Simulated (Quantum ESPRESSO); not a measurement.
# BeSe: valence-band photoemission, part 6 of 7

What would valence photoemission of BeSe look like, and what sets its shape?

Quantum ESPRESSO 7.5; DFT, LDA, plane waves, ultrasoft GBRV pseudopotentials, scalar-relativistic.

So far. Step 5 (The base run: bands): At this level the gap is 2.37 eV on the path. Step 5 (The base run: bands): On this path the gap is indirect, 2.37 eV, with the valence top at Γ and the conduction bottom at X. The least direct gap is 4.49 eV.

The database entry behind the starting cell differs from later determinations by our own check (about 1.3 % short), so it need not match the best structure at ambient conditions.

## 8. Other settings: levels for the DOS

This step: DFT, LDA, plane waves, ultrasoft GBRV pseudopotentials, scalar-relativistic (Quantum ESPRESSO 7.5).

The levels for the density of states are solved on the fixed potential, without another SCF cycle.

The input, nscf.in:

```
&control
  calculation = 'nscf'
  prefix = 'pes'
  outdir = './tmp'
  pseudo_dir = './pp'
  verbosity = 'high'
/
&system
  ibrav = 0
  nat = 2
  ntyp = 2
  ecutwfc = 40.0
  ecutrho = 200.0
  occupations = 'smearing'
  nbnd = 13
  smearing = 'fd'
  degauss = 0.00147
/
&electrons
  conv_thr = 1.2e-08
  mixing_beta = 0.5
  electron_maxstep = 120
  diago_full_acc = .true.
/
ATOMIC_SPECIES
Se 78.9710 se_lda_v1.uspp.F.UPF
Be 9.0122 be_lda_v1.4.uspp.F.UPF
CELL_PARAMETERS angstrom
 0.000000000 2.535000000 2.535000000
 2.535000000 0.000000000 2.535000000
 2.535000000 2.535000000 0.000000000
ATOMIC_POSITIONS crystal
Se 0.750000000 0.750000000 0.750000000
Be 0.000000000 0.000000000 0.000000000
K_POINTS automatic
14 14 14 0 0 0
```

Started as:

```
$ OMP_NUM_THREADS=1 mpirun -n 4 pw.x -nk 4 -in nscf.in > nscf.out
```

The program printed:

```text
[banner, memory and clock lines left out]
Program PWSCF v.7.5 starts

          URL

     Atomic positions and unit cell read from directory:
     ./tmp/pes.save/

     Message from routine setup:
     using ibrav=0 with symmetry is DISCOURAGED, use correct ibrav instead

     G-vector sticks info

     bravais-lattice index     =            0
     lattice parameter (alat)  =       6.7747  a.u.
     unit-cell volume          =     219.8672 (a.u.)^3
     number of atoms/cell      =            2
     number of atomic types    =            2
     number of electrons       =        10.00
     number of Kohn-Sham states=           13
     kinetic-energy cutoff     =      40.0000  Ry
     charge density cutoff     =     200.0000  Ry
     Exchange-correlation=  SLA  PZ   NOGX NOGC
                           (   1   1   0   0   0   0   0)

     celldm(1)=   6.774727  celldm(2)=   0.000000  celldm(3)=   0.000000
     celldm(4)=   0.000000  celldm(5)=   0.000000  celldm(6)=   0.000000

     crystal axes: (cart. coord. in units of alat)
               a(1) = (   0.000000   0.707107   0.707107 )
               a(2) = (   0.707107   0.000000   0.707107 )
               a(3) = (   0.707107   0.707107   0.000000 )

     reciprocal axes: (cart. coord. in units 2 pi/alat)
               b(1) = ( -0.707107  0.707107  0.707107 )
               b(2) = (  0.707107 -0.707107  0.707107 )
               b(3) = (  0.707107  0.707107 -0.707107 )

     PseudoPot. # 1 for Se read from file:
     ./pp/se_lda_v1.uspp.F.UPF
     Pseudo is Ultrasoft + core correction, Zval =  6.0
     Generated by new atomic code, or converted to UPF format
     Using radial grid of  877 points,  6 beta functions with:
                l(1) =   0
                l(2) =   0
                l(3) =   1
                l(4) =   1
                l(5) =   2
                l(6) =   2
     Q(r) pseudized with  8 coefficients,  rinner =    1.300   1.300   1.300
                                                       1.300   1.300

     PseudoPot. # 2 for Be read from file:
     ./pp/be_lda_v1.4.uspp.F.UPF
     Pseudo is Ultrasoft, Zval =  4.0
     Generated by new atomic code, or converted to UPF format
     Using radial grid of  769 points,  6 beta functions with:
                l(1) =   0
                l(2) =   0
                l(3) =   0
                l(4) =   1
                l(5) =   1
                l(6) =   2
     Q(r) pseudized with 10 coefficients,  rinner =    1.000   1.000   1.000
                                                       1.000   1.000

     atomic species   valence    mass     pseudopotential
     Se                6.00    78.97100     Se( 1.00)
     Be                4.00     9.01220     Be( 1.00)

     24 Sym. Ops. (no inversion) found

                                    s                        frac. trans.

      isym =  1     identity

 cryst.   s( 1) = (     1          0          0      )
                  (     0          1          0      )
                  (     0          0          1      )

 cart.    s( 1) = (  1.0000000 -0.0000000  0.0000000 )
                  ( -0.0000000  1.0000000  0.0000000 )
                  ( -0.0000000  0.0000000  1.0000000 )

      isym =  2     180 deg rotation - cart. axis [0,0,1]

 cryst.   s( 2) = (     0          1         -1      )
                  (     1          0         -1      )
                  (     0          0         -1      )

 cart.    s( 2) = ( -1.0000000  0.0000000  0.0000000 )
                  (  0.0000000 -1.0000000  0.0000000 )
                  (  0.0000000 -0.0000000  1.0000000 )

      isym =  3     180 deg rotation - cart. axis [0,1,0]

 cryst.   s( 3) = (     0         -1          1      )
                  (     0         -1          0      )
                  (     1         -1          0      )

 cart.    s( 3) = ( -1.0000000 -0.0000000 -0.0000000 )
                  (  0.0000000  1.0000000 -0.0000000 )
                  (  0.0000000  0.0000000 -1.0000000 )

      isym =  4     180 deg rotation - cart. axis [1,0,0]

 cryst.   s( 4) = (    -1          0          0      )
                  (    -1          0          1      )
                  (    -1          1          0      )

 cart.    s( 4) = (  1.0000000  0.0000000 -0.0000000 )
                  ( -0.0000000 -1.0000000 -0.0000000 )
                  ( -0.0000000 -0.0000000 -1.0000000 )

      isym =  5     120 deg rotation - cart. axis [-1,-1,-1]

 cryst.   s( 5) = (     0          0          1      )
[...]
cart.    s( 5) = (  0.0000000  1.0000000 -0.0000000 )
[...]
isym =  6     120 deg rotation - cart. axis [-1,1,1]

 cryst.   s( 6) = (     1         -1          0      )
[...]
cart.    s( 6) = ( -0.0000000 -1.0000000 -0.0000000 )
[...]
isym =  7     120 deg rotation - cart. axis [1,1,-1]

 cryst.   s( 7) = (    -1          1          0      )
[...]
cart.    s( 7) = ( -0.0000000  1.0000000  0.0000000 )
[...]
isym =  8     120 deg rotation - cart. axis [1,-1,1]

 cryst.   s( 8) = (     0          0         -1      )
[...]
cart.    s( 8) = (  0.0000000 -1.0000000  0.0000000 )
[...]
isym =  9     120 deg rotation - cart. axis [1,1,1]

 cryst.   s( 9) = (     0          1          0      )
[...]
cart.    s( 9) = ( -0.0000000  0.0000000  1.0000000 )
[...]
isym = 10     120 deg rotation - cart. axis [-1,1,-1]

 cryst.   s(10) = (    -1          0          1      )
[...]
cart.    s(10) = (  0.0000000 -0.0000000  1.0000000 )
[...]
isym = 11     120 deg rotation - cart. axis [1,-1,-1]

 cryst.   s(11) = (     1          0         -1      )
[...]
cart.    s(11) = (  0.0000000  0.0000000 -1.0000000 )
[...]
isym = 12     120 deg rotation - cart. axis [-1,-1,1]

 cryst.   s(12) = (     0         -1          0      )
[...]
cart.    s(12) = ( -0.0000000 -0.0000000 -1.0000000 )
[...]
isym = 13     inv. 180 deg rotation - cart. axis [1,1,0]

 cryst.   s(13) = (     1          0         -1      )
[...]
cart.    s(13) = (  0.0000000 -1.0000000  0.0000000 )
[...]
isym = 14     inv. 180 deg rotation - cart. axis [1,-1,0]

 cryst.   s(14) = (     0          1          0      )
[...]
cart.    s(14) = ( -0.0000000  1.0000000  0.0000000 )
[...]
isym = 15     inv.  90 deg rotation - cart. axis [0,0,-1]

[...]
-92.1641  -7.3313   0.5853   4.7241   4.7241  10.1520  11.6825  11.6825
    15.3590  18.0653  18.1058  18.1058  21.4732

     occupation numbers
     1.0000   1.0000   1.0000   1.0000   1.0000   0.0000   0.0000   0.0000
     0.0000   0.0000   0.0000   0.0000   0.0000

          k = 0.3030 0.3030-0.3030 (   938 PWs)   bands (ev):

   -92.1641  -7.0754  -0.0698   4.6017   4.6017  10.1233  11.6379  11.6379
    15.5645  18.8042  19.3058  19.3058  21.2298

     occupation numbers
     1.0000   1.0000   1.0000   1.0000   1.0000   0.0000   0.0000   0.0000
     0.0000   0.0000   0.0000   0.0000   0.0000

          k =-0.3536-0.3536 0.3536 (   960 PWs)   bands (ev):

   -92.1644  -6.9753  -0.3044   4.5599   4.5599  10.1131  11.6124  11.6124
    15.5964  19.3162  20.2103  20.2103  20.8603

     occupation numbers
     1.0000   1.0000   1.0000   1.0000   1.0000   0.0000   0.0000   0.0000
     0.0000   0.0000   0.0000   0.0000   0.0000

          k = 0.1010-0.0000 0.0000 (   933 PWs)   bands (ev):

[...]
occupation numbers
[...]
k = 0.1515 0.0505-0.0505 (   932 PWs)   bands (ev):

[...]
occupation numbers
[...]
k = 0.2020 0.1010-0.1010 (   933 PWs)   bands (ev):

[...]
occupation numbers
[...]
k = 0.2525 0.1515-0.1515 (   938 PWs)   bands (ev):

[...]
occupation numbers
[...]
k = 0.3030 0.2020-0.2020 (   936 PWs)   bands (ev):

[...]
occupation numbers
[...]
k = 0.3536 0.2525-0.2525 (   934 PWs)   bands (ev):

[...]
occupation numbers
[...]
k =-0.3030-0.4041 0.4041 (   940 PWs)   bands (ev):

[...]
occupation numbers
[...]
k =-0.2525-0.3536 0.3536 (   940 PWs)   bands (ev):

[...]
occupation numbers
[...]
k =-0.2020-0.3030 0.3030 (   934 PWs)   bands (ev):

[...]
k =-0.1515-0.2525 0.2525 (   940 PWs)   bands (ev):

[...]
k =-0.1010-0.2020 0.2020 (   935 PWs)   bands (ev):

[...]
k =-0.0505-0.1515 0.1515 (   924 PWs)   bands (ev):

[...]
k = 0.0000-0.1010 0.1010 (   933 PWs)   bands (ev):

[...]
k = 0.2020-0.0000 0.0000 (   937 PWs)   bands (ev):

[...]
k = 0.2525 0.0505-0.0505 (   940 PWs)   bands (ev):

[...]
k = 0.3030 0.1010-0.1010 (   941 PWs)   bands (ev):

[...]
k = 0.3536 0.1515-0.1515 (   940 PWs)   bands (ev):

[...]
k = 0.4041 0.2020-0.2020 (   935 PWs)   bands (ev):

[...]
k =-0.2525-0.4546 0.4546 (   936 PWs)   bands (ev):

[...]
k =-0.2020-0.4041 0.4041 (   940 PWs)   bands (ev):

[...]
k =-0.1515-0.3536 0.3536 (   935 PWs)   bands (ev):

[...]
k =-0.1010-0.3030 0.3030 (   942 PWs)   bands (ev):

[...]
k =-0.0505-0.2525 0.2525 (   936 PWs)   bands (ev):

[...]
k =-0.0000-0.2020 0.2020 (   933 PWs)   bands (ev):

[...]
k = 0.3030-0.0000 0.0000 (   934 PWs)   bands (ev):

[...]
k = 0.3536 0.0505-0.0505 (   940 PWs)   bands (ev):

[...]
k =-0.2020-0.5051 0.5051 (   938 PWs)   bands (ev):

[...]
k =-0.1515-0.4546 0.4546 (   940 PWs)   bands (ev):

[...]
k =-0.1010-0.4041 0.4041 (   938 PWs)   bands (ev):

[...]
k = 0.4041-0.0000 0.0000 (   942 PWs)   bands (ev):

[...]
k = 0.0000-0.4041 0.4041 (   945 PWs)   bands (ev):

[...]
k = 0.5556 0.0505-0.0505 (   947 PWs)   bands (ev):

[...]
k = 0.0000-0.5051 0.5051 (   941 PWs)   bands (ev):

[...]
k = 0.6061-0.0000 0.0000 (   950 PWs)   bands (ev):

[...]
k =-0.7071 0.0000 0.0000 (   950 PWs)   bands (ev):

[...]
k = 0.2020 0.1010 0.0000 (   931 PWs)   bands (ev):

[...]
k = 0.2525 0.1515-0.0505 (   937 PWs)   bands (ev):

[...]
k = 0.3030 0.2020-0.1010 (   943 PWs)   bands (ev):

[...]
k = 0.3536 0.2525-0.1515 (   939 PWs)   bands (ev):

[...]
k = 0.3030 0.1010 0.0000 (   942 PWs)   bands (ev):

[...]
k = 0.3536 0.1515-0.0505 (   942 PWs)   bands (ev):

[...]
k = 0.4041 0.2020-0.1010 (   942 PWs)   bands (ev):

[...]
k = 0.4041 0.1010-0.0000 (   942 PWs)   bands (ev):

[...]
k = 0.4546 0.1515-0.0505 (   937 PWs)   bands (ev):

[...]
k = 0.5051 0.1010 0.0000 (   942 PWs)   bands (ev):

[...]
k = 0.0000-0.4041 0.5051 (   942 PWs)   bands (ev):

[...]
k = 0.0000-0.5051 0.6061 (   942 PWs)   bands (ev):

[...]
k =-0.7071 0.1010 0.0000 (   950 PWs)   bands (ev):

[...]
k = 0.4041 0.2020 0.0000 (   935 PWs)   bands (ev):

[...]
k =-0.1515-0.4546 0.6566 (   936 PWs)   bands (ev):

[...]
k =-0.1010-0.4041 0.6061 (   939 PWs)   bands (ev):

[...]
k =-0.0505-0.3536 0.5556 (   938 PWs)   bands (ev):

[...]
k =-0.0000-0.3030 0.5051 (   941 PWs)   bands (ev):

[...]
occupation numbers
[...]
k =-0.1010-0.5051 0.7071 (   950 PWs)   bands (ev):

[...]
occupation numbers
[...]
k =-0.0505-0.4546 0.6566 (   945 PWs)   bands (ev):

[...]
occupation numbers
[...]
k = 0.0000-0.4041 0.6061 (   936 PWs)   bands (ev):

[...]
occupation numbers
[...]
k =-0.7071 0.2020-0.0000 (   950 PWs)   bands (ev):

   -92.1642  -6.4579   0.7240   2.2386   2.4061   9.6819  11.1888  15.3561
    16.0418  19.4999  19.6275  22.0050  22.8458

     occupation numbers
     1.0000   1.0000   1.0000   1.0000   1.0000   0.0000   0.0000   0.0000
     0.0000   0.0000   0.0000   0.0000   0.0000

          k =-0.1010-0.4041 0.7071 (   937 PWs)   bands (ev):

   -92.1640  -6.5214   0.9376   1.7773   2.6276  11.3304  12.2686  13.0811
    15.2980  17.8306  19.9196  21.8338  23.3603

     occupation numbers
     1.0000   1.0000   1.0000   1.0000   1.0000   0.0000   0.0000   0.0000
     0.0000   0.0000   0.0000   0.0000   0.0000

          k =-0.0505-0.3536 0.6566 (   938 PWs)   bands (ev):

   -92.1640  -6.4719   1.0499   1.5924   2.4580  11.6335  12.3778  13.5698
    14.1843  18.2050  20.1885  21.6191  23.2470

     occupation numbers
     1.0000   1.0000   1.0000   1.0000   1.0000   0.0000   0.0000   0.0000
     0.0000   0.0000   0.0000   0.0000   0.0000

          k =-0.7071 0.3030-0.0000 (   942 PWs)   bands (ev):

   -92.1641  -6.4435   1.0596   1.7464   2.1906  11.2352  12.5199  13.4342
    14.4671  19.3376  19.5186  22.0614  22.8905

     occupation numbers
     1.0000   1.0000   1.0000   1.0000   1.0000   0.0000   0.0000   0.0000
     0.0000   0.0000   0.0000   0.0000   0.0000

     the Fermi energy is     6.5434 ev
     (compare with:     6.5993 eV, computed in scf)

     XML data file, pseudopotentials, collected wavefunctions

                                        0.00s GPU  (    1568 calls)
```

Run time: 9.3 s. Hardware: 4 MPI ranks of Arm Neoverse V2, shared host; 37 s of CPU time.

The run finished; it serves as a test, and its numbers are not taken as the result.

[end of part 6 of 7]

[Logs are printed without paths, hosts, clocks, repeated set-up lines and the standing remarks that a program may print on its own settings, such as how far it seeks lower states.]

[Hosts, paths, dates, database ids (printed as entryN), source tags and the programs' standing remarks are cut or masked in the printed files.]

[Maps of the electrostatic potential energy from the unnamed code leave out the sawtooth potential of an applied field or a dipole correction, so their vacuum need not be flat; work functions include it.]

[Peak lists hold at most the 14 tallest peaks of each spectrum; further lines can be left out.]
